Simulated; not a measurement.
# Reading EPR parameters

A crystal has the composition CsMO2, where M is a 3d element. A calculation (PBE+U, spin-orbit coupling in second variation) gives:

- S: 5/2
- g, averaged over the cell's ions: 2.0084 (isotropic)
- moment in its sphere: 3.73 μB

**Question.** Which ion is it, and why?

The crystal is CsFeO2, space group Fd-3m. The spin sits on Fe, with 4 O at 1.86 Å round it. With the usual charges of the other elements M must be +3. The high-spin ion of that charge with S = 5/2 in this row is Fe³⁺ high-spin d⁵. Low-spin ions are left aside. The shift from the free-electron value is small, as for a half-filled shell without orbital momentum.

Cost of the run (SCF, magnetic anisotropy and fields at the nuclei, PBE+U, spin-polarised, CsFeO2, 8 atoms, k-mesh 4×4×4, cutoff 420 eV): 90 s of wall time on 2 threads of Arm Neoverse V2, shared host.

[Hosts, paths, dates, database ids (printed as entryN), source tags and the programs' standing remarks are cut or masked in the printed files.]
